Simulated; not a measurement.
# Bands by layer and vacuum level of the (100) face of wurtzite AlN (8-atom slab)

Aim: the bands that angle-resolved photoemission would see on the (100) face of wurtzite AlN (8-atom slab), and the vacuum level.

Program: an electronic-structure code. Level of theory: DFT, PBEsol, plane-wave PAW, scalar-relativistic; PAW set soft_1. Results are calculated unless marked as measured.

## (1) Set-up

The cell holds 8 atoms: 4 Al and 4 N. Cell: a = 3.113 Å, b = 4.981 Å, c = 16.595 Å, α = 90.0°, β = 90.0°, γ = 90.0°. It derives from AlN. How the cell was made: stoichiometric; both faces alike; atoms in the cell: 8. Regions: L1, 2 atoms (1 Al and 1 N); L2, 2 atoms (1 Al and 1 N); L3, 2 atoms (1 Al and 1 N); rest, 2 atoms (1 Al and 1 N). Vacuum lies along c.

Structure file:

```xyz
8
Lattice="3.1130 0.0000 0.0000 0.0000 4.9810 0.0000 0.0000 0.0000 16.5946" Properties=species:S:1:pos:R:3
Al    3.1130    2.4905   10.0946
N     3.1130    0.5977   10.0946
Al    1.5565    0.0000    9.1959
N     1.5565    3.0882    9.1959
Al    1.5565    2.4905    7.3986
N     1.5565    0.5977    7.3986
Al    3.1130    0.0000    6.5000
N     3.1130    3.0882    6.5000
```

## (2) Relaxation

The cut or typed positions aren't at rest, and spectra shift with geometry, so the relaxation comes first.

Contents of input.yaml:

```yaml
crystal:
  lattice:
    - [3.113, 0.0, 0.0]
    - [0.0, 4.981, 0.0]
    - [0.0, 0.0, 16.594582776]
  atoms:
    - { symbol: Al, position: [1.0, 0.5, 0.60830591] }
    - { symbol: "N", position: [1.0, 0.12, 0.60830591] }
    - { symbol: Al, position: [0.5, 0.0, 0.554152955] }
    - { symbol: "N", position: [0.5, 0.62, 0.554152955] }
    - { symbol: Al, position: [0.5, 0.5, 0.445847045] }
    - { symbol: "N", position: [0.5, 0.12, 0.445847045] }
    - { symbol: Al, position: [1.0, 0.0, 0.39169409] }
    - { symbol: "N", position: [1.0, 0.62, 0.39169409] }
kpoints:
  mp_grid: { grid: [8, 4, 1] }
scf:
  occupations: { method: fermi_dirac, width: 0.02 }
  n_extra_bands: 8
hamiltonian:
  xc: pbesol
  pseudopotentials: { kind: paw, paw: { folder: soft_1 }, xc_functional: pbe }
output:
  forces: true
  write_potential: true
  volumetric_format: []
relax:
  f_tol: 0.03
  max_steps: 45
```

The run is started by

```sh
> dft run input.yaml --threads 4 --pin off --max-ram 11264MiB --backend cpu --events-out ev --progress --plain --runs-dir out
```

Numbers of over 12 decimals in the logs are rounded to 6 here.

What it wrote:

```text
scf.n_extra_bands = 8 over 16 filled bands (N_el = 32.0): the run solves 24 bands
Engine: dft, x86_64-unknown-linux-gnu
Pseudopotentials: kind: paw
Pseudopotential: Al, paw, valence charge 3, recommended cutoff 420 eV (normal), soft_1/Al.paw
Pseudopotential: N, paw, valence charge 5, recommended cutoff 420 eV (normal), soft_1/N.paw
Functional definition: PBEsol
  exchange = pbesol_x
  correlation = pbesol_c
Crystal: 8 atoms, lattice volume = 257.313 Å³
Basis set: ecut = 420 eV, 5045 PW (Γ), exchange–correlation on 48×72×240 points (8 copies of the dense FFT grid, shifted against one another)
Bands: 24, of which v1, the nominal top of the filled ones, is band 16 counted from 1 (15 counted from 0)
Symmetry: 4 space group operations
Space group: Pmc21 (ITA 26), of the structure as read, at distance tolerance 6.4e-5 Å
k-points: 15 of 32 (time reversal used)
Non-local potential: Al, projectors of the file, l = 0: 2, l = 1: 2, l = 2: 1
Non-local potential: N, projectors of the file, l = 0: 2, l = 1: 2, l = 2: 1
PAW form: soft (Blöchl's): semilocal exchange-correlation on the pseudo side does not see the compensation charge
PAW frozen core: Al, regenerated for the run's functional, and the local potential with it (the file was generated under x = pbe(κ = 0.804, μ = 0.219515), c = pbe(β = 0.066725))
PAW frozen core: N, regenerated for the run's functional, and the local potential with it (the file was generated under x = pbe(κ = 0.804, μ = 0.219515), c = pbe(β = 0.066725))
PAW one-centre angular grid: Al, 110 points (default); XC on 64 Gauss nodes
PAW one-centre angular grid: N, 110 points (default); XC on 64 Gauss nodes
Initial density: superposition of atomic densities (neutral atoms: chi_scale 0, normalization atom)
Initial wavefunctions: pseudopotential atomic-orbital guess
Functional: x = pbesol(κ = 0.804, μ = 0.123457), c = pbesol(β = 0.046)
SCF iter   1: F=—  HF=-3630.980925 eV  |F-HF|=—  |Δ(HF+E_count)|=         —  Δρ=1.02e-1  dr2=4.07e1  ethr=3.10e-3  ⟨swp⟩=9.6  Hψ=2392  notcnv=0
preconditioner: auto → Resta (q_TF=auto, 1.928 Å⁻¹)  ε∞=1.9  [insulator: Δε(μ)=4.645 eV  Ē_g=13.456 eV  σ=0.020 eV  W_gap=1.00  n_scr=24 (ndim 8)  ℏωp=13.1 eV  f_vac=0.523  D(μ)=0.00/eV (n_scr^D=0)  ε∞_Penn≈1.9  vacuum switching on, ρ_ref=1.3e-2 e/Å³]
SCF iter   2: F=—  HF=-3619.645785 eV  |F-HF|=—  |Δ(HF+E_count)|=    1.13e1  Δρ=5.02e-2  dr2=3.96e0  ethr=3.10e-3  ⟨swp⟩=4.3  Hψ=1218  notcnv=0  defer=34
SCF iter   3: F=—  HF=-3618.716841 eV  |F-HF|=—  |Δ(HF+E_count)|=   9.29e-1  Δρ=1.71e-2  dr2=7.73e-1  ethr=3.10e-3  ⟨swp⟩=2.3  Hψ=782  notcnv=0  defer=34
SCF iter   4: F=—  HF=-3618.673482 eV  |F-HF|=—  |Δ(HF+E_count)|=   4.34e-2  Δρ=1.67e-2  dr2=8.75e-1  ethr=2.42e-3  ⟨swp⟩=3.5  Hψ=666  notcnv=0  defer=34
SCF iter   5: F=—  HF=-3618.505494 eV  |F-HF|=—  |Δ(HF+E_count)|=   1.68e-1  Δρ=2.59e-3  dr2=4.20e-2  ethr=2.42e-3  ⟨swp⟩=3.0  Hψ=713  notcnv=0  defer=38
SCF iter   6: F=—  HF=-3618.498400 eV  |F-HF|=—  |Δ(HF+E_count)|=   7.09e-3  Δρ=6.61e-4  dr2=4.90e-3  ethr=1.31e-4  ⟨swp⟩=3.8  Hψ=630  notcnv=0  defer=38
SCF iter   7: F=—  HF=-3618.497392 eV  |F-HF|=—  |Δ(HF+E_count)|=   1.01e-3  Δρ=2.22e-4  dr2=2.50e-4  ethr=1.53e-5  ⟨swp⟩=3.1  Hψ=636  notcnv=0  defer=38
SCF iter   8: F=—  HF=-3618.497447 eV  |F-HF|=—  |Δ(HF+E_count)|=   5.56e-5  Δρ=8.21e-5  dr2=7.45e-5  ethr=7.80e-7  ⟨swp⟩=2.5  Hψ=519  notcnv=0  defer=38
SCF iter   9: F=-3618.497431 eV  HF=-3618.497436 eV  |F-HF|=4.97e-6  |Δ(HF+E_count)|=   1.16e-5  Δρ=2.56e-5  dr2=6.73e-6  ethr=7.03e-8  ⟨swp⟩=11.9  Hψ=2807  notcnv=0
SCF 1 converged in 9 iterations: F = -3618.497431 eV  dr2 = 6.73e-6
  greatest PAW one-centre occupation: 0.792 electrons in one spin orbital (limit 2), on the N atom at site 5 (counted from 0), in its partial waves of l = 0
relax step   1: F+E_penalty+E_count = -3618.49743067 eV  Δ(F+E_penalty+E_count) = +0.000e0 eV  max|allowed force component| = 2.101e0 eV/Å  Δτ_max = 0.0000 Å  (9 SCF iters, dr2 threshold 2.25e-5 eV, accepted)
Initial density: handed on by an earlier stage of this run
Initial wavefunctions: those handed on with the density
iter 1 solved again at ethr=6.94e-4 eV; its pass at ethr=3.10e-3 eV (dr2=2.22e-1 eV) is discarded
SCF iter   1: F=—  HF=-3619.260501 eV  |F-HF|=—  |Δ(HF+E_count)|=         —  Δρ=8.46e-3  dr2=2.24e-1  ethr=6.94e-4  ⟨swp⟩=1.9  Hψ=2210  notcnv=0  defer=19
preconditioner: auto → Resta (q_TF=auto, 1.928 Å⁻¹)  ε∞=2.4  [insulator: Δε(μ)=2.228 eV  Ē_g=10.992 eV  σ=0.020 eV  W_gap=1.00  n_scr=24 (ndim 8)  ℏωp=13.1 eV  f_vac=0.581  D(μ)=0.00/eV (n_scr^D=0)  ε∞_Penn≈2.4  vacuum switching on, ρ_ref=8.8e-3 e/Å³]
SCF iter   2: F=—  HF=-3619.229097 eV  |F-HF|=—  |Δ(HF+E_count)|=   3.14e-2  Δρ=4.29e-3  dr2=5.41e-2  ethr=6.94e-4  ⟨swp⟩=2.5  Hψ=628  notcnv=0  defer=19
SCF iter   3: F=—  HF=-3619.226632 eV  |F-HF|=—  |Δ(HF+E_count)|=   2.47e-3  Δρ=2.13e-3  dr2=1.55e-2  ethr=1.69e-4  ⟨swp⟩=2.7  Hψ=713  notcnv=0  defer=32
SCF iter   4: F=—  HF=-3619.228563 eV  |F-HF|=—  |Δ(HF+E_count)|=   1.93e-3  Δρ=1.06e-3  dr2=3.56e-3  ethr=4.84e-5  ⟨swp⟩=3.1  Hψ=642  notcnv=0  defer=33
SCF iter   5: F=—  HF=-3619.228777 eV  |F-HF|=—  |Δ(HF+E_count)|=   2.14e-4  Δρ=2.21e-4  dr2=2.26e-4  ethr=1.11e-5  ⟨swp⟩=2.0  Hψ=614  notcnv=0  defer=33
SCF iter   6: F=—  HF=-3619.228975 eV  |F-HF|=—  |Δ(HF+E_count)|=   1.98e-4  Δρ=7.14e-5  dr2=2.02e-5  ethr=7.07e-7  ⟨swp⟩=2.0  Hψ=558  notcnv=0  defer=33
SCF iter   7: F=-3619.229000 eV  HF=-3619.228999 eV  |F-HF|=1.16e-6  |Δ(HF+E_count)|=   2.38e-5  Δρ=1.60e-5  dr2=7.52e-7  ethr=6.30e-8  ⟨swp⟩=12.0  Hψ=2887  notcnv=0
SCF 2 converged in 7 iterations: F = -3619.229000 eV  dr2 = 7.52e-7
relax step   2: F+E_penalty+E_count = -3619.22899990 eV  Δ(F+E_penalty+E_count) = -7.316e-1 eV  max|allowed force component| = 1.382e0 eV/Å  Δτ_max = 0.1994 Å  (7 SCF iters, dr2 threshold 1.00e-4 eV, accepted)
iter 1 solved again at ethr=1.20e-3 eV; its pass at ethr=3.10e-3 eV (dr2=3.83e-1 eV) is discarded
SCF iter   1: F=—  HF=-3619.689060 eV  |F-HF|=—  |Δ(HF+E_count)|=         —  Δρ=1.12e-2  dr2=3.88e-1  ethr=1.20e-3  ⟨swp⟩=1.1  Hψ=1778  notcnv=0  defer=26
preconditioner: auto → Resta (q_TF=auto, 1.928 Å⁻¹)  ε∞=2.3  [insulator: Δε(μ)=2.729 eV  Ē_g=11.351 eV  σ=0.020 eV  W_gap=1.00  n_scr=24 (ndim 8)  ℏωp=13.1 eV  f_vac=0.585  D(μ)=0.00/eV (n_scr^D=0)  ε∞_Penn≈2.3  vacuum switching on, ρ_ref=9.3e-3 e/Å³]
SCF iter   2: F=—  HF=-3619.586818 eV  |F-HF|=—  |Δ(HF+E_count)|=   1.02e-1  Δρ=4.76e-3  dr2=7.51e-2  ethr=1.20e-3  ⟨swp⟩=2.0  Hψ=615  notcnv=0  defer=26
SCF iter   3: F=—  HF=-3619.573209 eV  |F-HF|=—  |Δ(HF+E_count)|=   1.36e-2  Δρ=2.40e-3  dr2=1.56e-2  ethr=2.35e-4  ⟨swp⟩=2.9  Hψ=806  notcnv=0  defer=37
SCF iter   4: F=—  HF=-3619.571261 eV  |F-HF|=—  |Δ(HF+E_count)|=   1.95e-3  Δρ=6.88e-4  dr2=1.14e-3  ethr=4.87e-5  ⟨swp⟩=3.0  Hψ=626  notcnv=0  defer=37
SCF iter   5: F=—  HF=-3619.571555 eV  |F-HF|=—  |Δ(HF+E_count)|=   2.94e-4  Δρ=2.80e-4  dr2=2.26e-4  ethr=3.55e-6  ⟨swp⟩=2.1  Hψ=576  notcnv=0  defer=37
SCF iter   6: F=-3619.571583 eV  HF=-3619.571579 eV  |F-HF|=4.14e-6  |Δ(HF+E_count)|=   2.37e-5  Δρ=4.97e-5  dr2=7.39e-6  ethr=3.13e-7  ⟨swp⟩=10.9  Hψ=3224  notcnv=0
SCF 3 converged in 6 iterations: F = -3619.571583 eV  dr2 = 7.39e-6
  greatest PAW one-centre occupation: 0.795 electrons in one spin orbital (limit 2), on the N atom at site 7 (counted from 0), in its partial waves of l = 0
relax step   3: F+E_penalty+E_count = -3619.57158317 eV  Δ(F+E_penalty+E_count) = -3.426e-1 eV  max|allowed force component| = 1.053e0 eV/Å  Δτ_max = 0.1200 Å  (6 SCF iters, dr2 threshold 1.00e-4 eV, accepted)
SCF iter   1: F=—  HF=-3619.657415 eV  |F-HF|=—  |Δ(HF+E_count)|=         —  Δρ=3.76e-3  dr2=4.71e-2  ethr=1.33e-3  ⟨swp⟩=3.6  Hψ=951  notcnv=0  defer=38
preconditioner: auto → Resta (q_TF=auto, 1.928 Å⁻¹)  ε∞=2.3  [insulator: Δε(μ)=2.639 eV  Ē_g=11.324 eV  σ=0.020 eV  W_gap=1.00  n_scr=24 (ndim 8)  ℏωp=13.1 eV  f_vac=0.586  D(μ)=0.00/eV (n_scr^D=0)  ε∞_Penn≈2.3  vacuum switching on, ρ_ref=9.3e-3 e/Å³]
SCF iter   2: F=—  HF=-3619.644353 eV  |F-HF|=—  |Δ(HF+E_count)|=   1.31e-2  Δρ=1.59e-3  dr2=7.61e-3  ethr=1.47e-4  ⟨swp⟩=2.8  Hψ=814  notcnv=0  defer=38
SCF iter   3: F=—  HF=-3619.642957 eV  |F-HF|=—  |Δ(HF+E_count)|=   1.40e-3  Δρ=8.75e-4  dr2=1.94e-3  ethr=2.38e-5  ⟨swp⟩=2.0  Hψ=583  notcnv=0  defer=38
SCF iter   4: F=—  HF=-3619.642661 eV  |F-HF|=—  |Δ(HF+E_count)|=   2.96e-4  Δρ=2.29e-4  dr2=1.32e-4  ethr=6.07e-6  ⟨swp⟩=2.6  Hψ=597  notcnv=0  defer=38
SCF iter   5: F=-3619.642670 eV  HF=-3619.642682 eV  |F-HF|=1.13e-5  |Δ(HF+E_count)|=   2.02e-5  Δρ=9.27e-5  dr2=2.69e-5  ethr=3.13e-7  ⟨swp⟩=10.4  Hψ=3139  notcnv=0
SCF 4 converged in 5 iterations: F = -3619.642670 eV  dr2 = 2.69e-5
  greatest PAW one-centre occupation: 0.794 electrons in one spin orbital (limit 2), on the N atom at site 7 (counted from 0), in its partial waves of l = 0
relax step   4: F+E_penalty+E_count = -3619.64267022 eV  Δ(F+E_penalty+E_count) = -7.109e-2 eV  max|allowed force component| = 1.803e-1 eV/Å  Δτ_max = 0.0363 Å  (5 SCF iters, dr2 threshold 1.00e-4 eV, accepted)
SCF iter   1: F=—  HF=-3619.652633 eV  |F-HF|=—  |Δ(HF+E_count)|=         —  Δρ=2.01e-3  dr2=1.66e-2  ethr=7.27e-4  ⟨swp⟩=3.9  Hψ=1021  notcnv=0  defer=38
preconditioner: auto → Resta (q_TF=auto, 1.928 Å⁻¹)  ε∞=2.3  [insulator: Δε(μ)=2.575 eV  Ē_g=11.284 eV  σ=0.020 eV  W_gap=1.00  n_scr=24 (ndim 8)  ℏωp=13.1 eV  f_vac=0.582  D(μ)=0.00/eV (n_scr^D=0)  ε∞_Penn≈2.3  vacuum switching on, ρ_ref=9.2e-3 e/Å³]
SCF iter   2: F=—  HF=-3619.647400 eV  |F-HF|=—  |Δ(HF+E_count)|=   5.23e-3  Δρ=7.63e-4  dr2=1.81e-3  ethr=5.19e-5  ⟨swp⟩=2.5  Hψ=740  notcnv=0  defer=38
SCF iter   3: F=—  HF=-3619.646898 eV  |F-HF|=—  |Δ(HF+E_count)|=   5.02e-4  Δρ=4.41e-4  dr2=5.00e-4  ethr=5.66e-6  ⟨swp⟩=2.1  Hψ=525  notcnv=0  defer=38
SCF iter   4: F=—  HF=-3619.646826 eV  |F-HF|=—  |Δ(HF+E_count)|=   7.28e-5  Δρ=1.71e-4  dr2=9.05e-5  ethr=1.56e-6  ⟨swp⟩=2.1  Hψ=550  notcnv=0  defer=38
SCF iter   5: F=—  HF=-3619.646819 eV  |F-HF|=—  |Δ(HF+E_count)|=   6.58e-6  Δρ=4.31e-5  dr2=6.19e-6  ethr=2.83e-7  ⟨swp⟩=2.8  Hψ=574  notcnv=0  defer=38
SCF iter   6: F=-3619.646822 eV  HF=-3619.646821 eV  |F-HF|=1.12e-7  |Δ(HF+E_count)|=   2.43e-6  Δρ=1.07e-5  dr2=3.71e-7  ethr=6.35e-9  ⟨swp⟩=11.1  Hψ=2712  notcnv=0
SCF 5 converged in 6 iterations: F = -3619.646822 eV  dr2 = 3.71e-7
relax step   5: F+E_penalty+E_count = -3619.64682159 eV  Δ(F+E_penalty+E_count) = -4.151e-3 eV  max|allowed force component| = 1.015e-1 eV/Å  Δτ_max = 0.0307 Å  (6 SCF iters, dr2 threshold 2.03e-6 eV, accepted)
SCF iter   1: F=—  HF=-3619.655283 eV  |F-HF|=—  |Δ(HF+E_count)|=         —  Δρ=1.63e-3  dr2=1.44e-2  ethr=2.85e-4  ⟨swp⟩=3.3  Hψ=936  notcnv=0  defer=38
preconditioner: auto → Resta (q_TF=auto, 1.928 Å⁻¹)  ε∞=2.3  [insulator: Δε(μ)=2.642 eV  Ē_g=11.335 eV  σ=0.020 eV  W_gap=1.00  n_scr=24 (ndim 8)  ℏωp=13.1 eV  f_vac=0.585  D(μ)=0.00/eV (n_scr^D=0)  ε∞_Penn≈2.3  vacuum switching on, ρ_ref=9.3e-3 e/Å³]
SCF iter   2: F=—  HF=-3619.651311 eV  |F-HF|=—  |Δ(HF+E_count)|=   3.97e-3  Δρ=5.94e-4  dr2=1.00e-3  ethr=4.50e-5  ⟨swp⟩=3.1  Hψ=734  notcnv=0  defer=38
SCF iter   3: F=—  HF=-3619.651111 eV  |F-HF|=—  |Δ(HF+E_count)|=   2.00e-4  Δρ=3.66e-4  dr2=3.10e-4  ethr=3.13e-6  ⟨swp⟩=2.2  Hψ=595  notcnv=0  defer=38
SCF iter   4: F=—  HF=-3619.651069 eV  |F-HF|=—  |Δ(HF+E_count)|=   4.20e-5  Δρ=1.32e-4  dr2=5.00e-5  ethr=9.68e-7  ⟨swp⟩=2.5  Hψ=550  notcnv=0  defer=38
SCF iter   5: F=—  HF=-3619.650931 eV  |F-HF|=—  |Δ(HF+E_count)|=   1.38e-4  Δρ=4.71e-5  dr2=6.69e-6  ethr=1.56e-7  ⟨swp⟩=2.7  Hψ=554  notcnv=0  defer=38
SCF iter   6: F=—  HF=-3619.650931 eV  |F-HF|=—  |Δ(HF+E_count)|=   5.21e-7  Δρ=1.11e-5  dr2=3.28e-7  ethr=2.09e-8  ⟨swp⟩=2.1  Hψ=515  notcnv=0  defer=38
SCF iter   7: F=-3619.650931 eV  HF=-3619.650931 eV  |F-HF|=2.16e-8  |Δ(HF+E_count)|=   3.55e-7  Δρ=2.75e-6  dr2=2.17e-8  ethr=3.13e-10  ⟨swp⟩=10.2  Hψ=2504  notcnv=0
SCF 6 converged in 7 iterations: F = -3619.650931 eV  dr2 = 2.17e-8
relax step   6: F+E_penalty+E_count = -3619.65093107 eV  Δ(F+E_penalty+E_count) = -4.109e-3 eV  max|allowed force component| = 1.088e-2 eV/Å  Δτ_max = 0.0187 Å  (7 SCF iters, accepted)
NSCF: frozen V_eff on 15 k-points
the band table was solved once a step of the walk had ended and its energy, with any forces and stress, was formed, with the checks that follow a solve (2922 applications of the Hamiltonian). They found nothing against the state; the energy, forces and stress were not computed again (output.eigenvalues in the input reference)
WARN: The output density's exchange-correlation potential varies sharply where the density is thin. Do not read a vacuum level from v_tot or v_xc, or from such a field of the output density. On a cell that repeats whose density bears no net charge and no dipole along the vacuum's axis use v_es (v_loc + v_h of the components); under efield.dipole_correction with no amplitude use v_es + v_field, which holds any externa [...]
SCF converged after 7 iterations
Free energy (F): -3619.650931 eV
Harris-Foulkes:  -3619.650931 eV  (|F-HF|=2.16e-8)
Internal energy: -3619.650931 eV  (E = F + TS)
E sigma→0 (E₀):  -3619.650931 eV
Fermi energy:    -0.229592 eV
--- Per-component energies (eV) ---
  E_band       = -214.601446
  E_kinetic    = 620.653828
  E_local      = -8989.859916  (includes V_loc(G=0)·N_el)
  E_nonlocal   = 182.138333
  E_hartree    = 4246.021831
  E_xc         = -389.569665
  E_vxc        = -422.545602  (∫ρ·V_xc dr)
  E_paw        = -2322.029566  (= ΣΔE_a)
  E_vpaw       = -97.042768  (= ΣTr[D̂ρ^β])
  E_aug_tail   = 0.003371  (compensation charges beyond the density's cutoff)
  E_ewald      = 3032.801902
  E_core_change = 0.188951  (= ΣΔE_core)
  E_smearing   = -0.000000  (= −TS)
  E_closure    = -0.000000  (closes the sum)
  Σ components = -3619.650931   (vs F -3619.650931, Δ=0.00e0)
--- Forces (eV/Å), atoms counted from 1 ---
  atom   1  Al     0.00000000     0.00052316    -0.00159593
  atom   2  N      0.00000000     0.00219217    -0.00020464
  atom   3  Al     0.00000000    -0.00214659    -0.00960743
  atom   4  N      0.00000000    -0.00056678     0.01087865
  atom   5  Al     0.00000000    -0.00214659     0.00960743
  atom   6  N      0.00000000    -0.00056678    -0.01087865
  atom   7  Al     0.00000000     0.00052316     0.00159593
  atom   8  N      0.00000000     0.00219217     0.00020464
  max |Σ_I F_I| component: 3.93e-6 eV/Å
--- Band table (eV; the first three rows and the last of 15) ---
  k-point 0: bands = [... 12 lower, -2.2776, -2.1323, -1.9946, -1.6359, 1.0635, 2.3866, 4.0210, 4.2215, ... 4 higher]
  k-point 1: bands = [... 12 lower, -2.3676, -2.1811, -2.1103, -1.6483, 1.7035, 2.4192, 3.8390, 4.2432, ... 4 higher]
  k-point 2: bands = [... 12 lower, -2.3278, -2.3278, -1.9282, -1.9282, 2.2563, 2.2563, 4.2838, 4.2838, ... 4 higher]
  k-point 14: bands = [... 12 lower, -2.9704, -2.9704, -1.7314, -1.7314, 2.7792, 2.7792, 4.4479, 4.4479, ... 4 higher]
--- Relaxed structure (6 steps of the walk, 6 accepted, 0 SCFs on fresh bases) ---
  F+E_penalty+E_count = -3619.65093107 eV   max|allowed force component| = 1.088e-2 eV/Å
  atoms:
    - { symbol: Al, position: [1.0, 0.478633, 0.588994] }
    - { symbol: N, position: [1.0, 0.127263, 0.605905] }
    - { symbol: Al, position: [0.5, 0.00502995, 0.563699] }
    - { symbol: N, position: [0.5, 0.629074, 0.554433] }
    - { symbol: Al, position: [0.5, 0.505030, 0.436301] }
    - { symbol: N, position: [0.5, 0.129074, 0.445567] }
    - { symbol: Al, position: [1.0, -0.021367, 0.411006] }
    - { symbol: N, position: [1.0, 0.627263, 0.394095] }
```

Run time: 24 s. Hardware: 4 threads of Intel Xeon at 2.50GHz (Skylake/Cascade Lake), shared host; peak memory 0.54 GiB; 83 s of CPU time.

The steps of the relaxation:

```
step  energy less that of the first step (eV)  largest force component (eV/Å)
   1                                   0.0000                          2.1009
   2                                  -0.7316                          1.3819
   3                                  -1.0742                          1.0532
   4                                  -1.1452                          0.1803
   5                                  -1.1494                          0.1015
   6                                  -1.1535                          0.0109
```

Forces are held to the 4 operations that the run works with; a distortion that breaks them can't arise in this run.

The atoms that moved most (Å):

```
atom     dx      dy      dz  length
 Al7  0.000  -0.106   0.320   0.338
 Al1  0.000  -0.106  -0.320   0.338
 Al5  0.000   0.025  -0.158   0.160
 Al3  0.000   0.025   0.158   0.160
  N2  0.000   0.036  -0.040   0.054
  N8  0.000   0.036   0.040   0.054
  N4  0.000   0.045   0.005   0.045
  N6  0.000   0.045  -0.005   0.045
```

Final coordinates:

```cif
data_structure
_symmetry_space_group_name_H-M 'P 1'
_symmetry_Int_Tables_number 1
_cell_length_a 3.1130
_cell_length_b 4.9810
_cell_length_c 16.5946
_cell_angle_alpha 90.000
_cell_angle_beta 90.000
_cell_angle_gamma 90.000
_cell_volume 257.31
loop_
_atom_site_label
_atom_site_type_symbol
_atom_site_fract_x
_atom_site_fract_y
_atom_site_fract_z
_atom_site_occupancy
Al1 Al 0.00000 0.47863 0.58899 1
N2 N 0.00000 0.12726 0.60591 1
Al3 Al 0.50000 0.00503 0.56370 1
N4 N 0.50000 0.62907 0.55443 1
Al5 Al 0.50000 0.50503 0.43630 1
N6 N 0.50000 0.12907 0.44557 1
Al7 Al 0.00000 0.97863 0.41101 1
N8 N 0.00000 0.62726 0.39409 1
```

A gap read on the k-mesh alone can miss the band edges.

This step gave:

```yaml
free_energy: -3619.6509 eV
fermi_energy: -0.2296 eV
symmetry_operations: 4
gap_on_the_k_mesh: 2.614 eV
ionisation_potential_upper_face: 5.789 eV
upper_vacuum_level_less_the_lowest_empty_level_kohn_sham_affinity: 3.176 eV
ionisation_potential_lower_face: 5.789 eV
```

The relaxation ends 144 meV an atom lower, with a largest force component of 0.011 eV/Å.

[end of part 1 of 3]

[Logs are printed without paths, hosts, clocks, repeated set-up lines and the standing remarks that a program may print on its own settings, such as how far it seeks lower states.]

[Hosts, paths, dates, database ids (printed as entryN), source tags and the programs' standing remarks are cut or masked in the printed files.]

[Maps of the electrostatic potential energy from the program leave out the sawtooth potential of an applied field or a dipole correction, so their vacuum need not be flat; work functions include it.]
